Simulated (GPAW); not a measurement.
# MgI2 (P-3m1): G0W0 on several meshes in GPAW

How does the mesh move the gap of MgI2 (P-3m1)?

Method: PBE and many-body steps on it, plane waves, in GPAW 26.7.0.

Most raw output is cut from this account.

The database entry behind the starting cell has ideal inner coordinates that were not refined, so it need not match the best structure at ambient conditions.

## (1) The structure

It takes space group P-3m1 (No. 164, trigonal). Conventional cell: a = 4.140 Å, b = 4.140 Å, c = 6.880 Å, α = 90.00°, β = 90.00°, γ = 120.00°. Nearest to Mg lie 6 I at 2.94 Å. Nearest to I lie 3 Mg at 2.94 Å. Farther neighbours and most contacts between anions are not listed.

Structure file:

```
Mg I
1.0
     4.14000    0.00000    0.00000
    -2.07000    3.58535    0.00000
     0.00000    0.00000    6.88000
Mg I
1 2
Direct
  0.00000 0.00000 0.00000
  0.33333 0.66667 0.25000
  0.66667 0.33333 0.75000
```

The cell and positions come from the Crystallography Open Database and are kept as given unless a step says otherwise. Spin-orbit coupling is left out unless a step names it.

## (2) Empty states on the mesh, 3×3×2 mesh, 479 bands

This step: GPAW 26.7.0; DFT, PBE, plane waves, PAW.

The sums over transitions need many empty states on a uniform mesh; this step solves for them.

Contents of run.py:

```python
import json
import numpy as np
from gpaw.mpi import world
from gpaw import GPAW

calc = GPAW('gs.gpw').fixed_density(kpts={'size': (3, 3, 2), 'gamma': True},
    parallel={'domain': 1, 'band': 1},
    txt='nscf.txt')
calc.diagonalize_full_hamiltonian(nbands=479)
calc.write('full.gpw', mode='all')
res = {}
kpts = calc.get_ibz_k_points()
res['kpts'] = kpts
res['eigenvalues'] = [calc.get_eigenvalues(kpt=k) for k in range(len(kpts))]
res['n_electrons'] = calc.get_number_of_electrons()

if world.rank == 0:
    with open('result.json', 'w') as f:
        json.dump(res, f, default=lambda x: x.tolist())
```

Launch:

```
> mpirun -n 4 gpaw python run.py
```

Run time: 24 s. Hardware: 4 MPI ranks of Arm Neoverse V2, shared host; peak memory 1.9 GiB.

Numbers from this step:

- gap: 3.655 eV
- k of the valence top: 0, 0, 0
- k of the conduction bottom: 0, 0, 0
- least direct gap: 3.655 eV
- k points computed: 6
- lowest point of the top converged band, above the valence top: 152.2651 eV

On this mesh the gap is 3.655 eV.

## (3) 3×3×2

Now the one-shot GW correction: screening in the RPA, then the self-energy of the levels asked for.

This step: G0W0 on PBE, plane waves, PAW.

Contents of run.py:

```python
import json
import numpy as np
from gpaw.mpi import world
from gpaw.response.g0w0 import G0W0

gw = G0W0('full.gpw',
    filename='gw',
    kpts=[0],
    bands=(10, 14),
    ecut=48,
    nbands=77,
    integrate_gamma='WS',
    ppa=True)
gw.calculate()
res = {mode: {k: v for k, v in r.items() if k != 'sigma_eskwn'}
       for mode, r in gw.all_results.items()}

if world.rank == 0:
    with open('result.json', 'w') as f:
        json.dump(res, f, default=lambda x: x.tolist())
```

Launch:

```
> mpirun -n 4 gpaw python run.py
```

Wall time 8.1 s (4 MPI ranks); peak memory 1.1 GiB.

Numbers from this step:

```
G0W0 gap on the points computed              : 5.076 eV
least direct G0W0 gap on the computed points : 5.076 eV
Z at the valence top                         : 0.8114
Z at the conduction bottom                   : 0.8282
starting gap on the mesh                     : 3.655 eV
k of the valence top                         : 0, 0, 0
k of the conduction bottom                   : 0, 0, 0
```

The gap on the mesh goes from 3.66 eV to 5.08 eV, a correction of +1.42 eV.

## (4) Empty states on the mesh, 3×3×4 mesh, 87 bands

This step: DFT, PBE, plane waves, PAW.

Contents of run.py:

```python
import json
import numpy as np
from gpaw.mpi import world
from gpaw import GPAW

calc = GPAW('gs.gpw').fixed_density(kpts={'size': (3, 3, 4), 'gamma': True},
    nbands=101,
    convergence={'bands': 87},
    txt='nscf.txt')
calc.write('full.gpw', mode='all')
res = {}
kpts = calc.get_ibz_k_points()
res['kpts'] = kpts
res['eigenvalues'] = [calc.get_eigenvalues(kpt=k) for k in range(len(kpts))]
res['n_electrons'] = calc.get_number_of_electrons()

if world.rank == 0:
    with open('result.json', 'w') as f:
        json.dump(res, f, default=lambda x: x.tolist())
```

Launch:

```
> mpirun -n 4 gpaw python run.py
```

Run time: 17 s. Hardware: 4 MPI ranks; peak memory 0.68 GiB.

Numbers from this step:

```yaml
gap: 3.655 eV
k_of_the_valence_top: 0, 0, 0
k_of_the_conduction_bottom: 0, 0, 0
least_direct_gap: 3.655 eV
k_points_computed: 10
lowest_point_of_the_top_converged_band_above_the_valence_top: 42.23 eV
```

On this mesh the gap is 3.655 eV.

## (5) 3×3×4

This step: G0W0 on PBE, plane waves, PAW.

Contents of run.py:

```python
import json
import numpy as np
from gpaw.mpi import world
from gpaw.response.g0w0 import G0W0

gw = G0W0('full.gpw',
    filename='gw',
    kpts=[0],
    bands=(10, 14),
    ecut=48,
    nbands=77,
    integrate_gamma='WS',
    ppa=True)
gw.calculate()
res = {mode: {k: v for k, v in r.items() if k != 'sigma_eskwn'}
       for mode, r in gw.all_results.items()}

if world.rank == 0:
    with open('result.json', 'w') as f:
        json.dump(res, f, default=lambda x: x.tolist())
```

Launch:

```
> mpirun -n 4 gpaw python run.py
```

Run time: 17 s. Hardware: 4 MPI ranks; peak memory 1 GiB; 67 s of CPU time.

Numbers from this step:

- G0W0 gap on the points computed: 5.093 eV
- least direct G0W0 gap on the computed points: 5.093 eV
- Z at the valence top: 0.8121
- Z at the conduction bottom: 0.8294
- starting gap on the mesh: 3.655 eV
- k of the valence top: 0, 0, 0
- k of the conduction bottom: 0, 0, 0

Against G0W0 in GPAW (3×3×2 mesh, 77 bands, screening to 48 eV, Godby-Needs plasmon pole), the gap moves by +0.017 eV.

## (6) The runs together

Times are wall times on 4 MPI ranks of Arm Neoverse V2, shared host, good to a factor of about two.

```csv
run,mesh,bands,screening cutoff (eV),DFT gap (eV),gap on the mesh (eV),direct (eV),time
3×3×2,3×3×2,77,48,3.655,5.076,5.076,8.1 s
3×3×4,3×3×4,77,48,3.655,5.093,5.093,17 s
```

## (7) Results

```json
{
  "3×3×2": "5.076 eV",
  "3×3×4": "5.093 eV",
  "known limits": "not at the basis limit; no spin-orbit coupling; coarse k mesh"
}
```

What this shows: 3×3×4: +0.017 eV against 3×3×2. Bands and cutoff are finite, so the gap is not at the basis limit. The miss can reach some tenths of an eV and take either sign; the mesh is an error of its own. These stock PAW sets were not made for GW; the filled d or f shell of I lies in the frozen core, which bears on start and correction. In the G0W0 runs levels were corrected at 1 k point alone, so a gap called «on the mesh» is the least over those, and an edge elsewhere would be missed. A denser mesh or path gives a starting gap of 3.51 eV: the GW mesh misses a band edge, so its gaps are not the fundamental one. The 3×3×2 mesh is coarse for this cell, which bears on the long-range parts of exchange and screening. The many-body steps are scalar-relativistic: spin-orbit coupling is not in them.

[Paths, hosts, dates, memory and timing lines, banners, echoed tables and standing remarks are left out of the program output.]

[Logs are printed without paths, hosts, clocks, repeated set-up lines and the standing remarks that a program may print on its own settings, such as how far it seeks lower states.]

[Runs of the session that timed out or met a known fault of the program may be left out.]

[Hosts, paths, dates, database ids (printed as entryN), source tags and the programs' standing remarks are cut or masked in the printed files.]
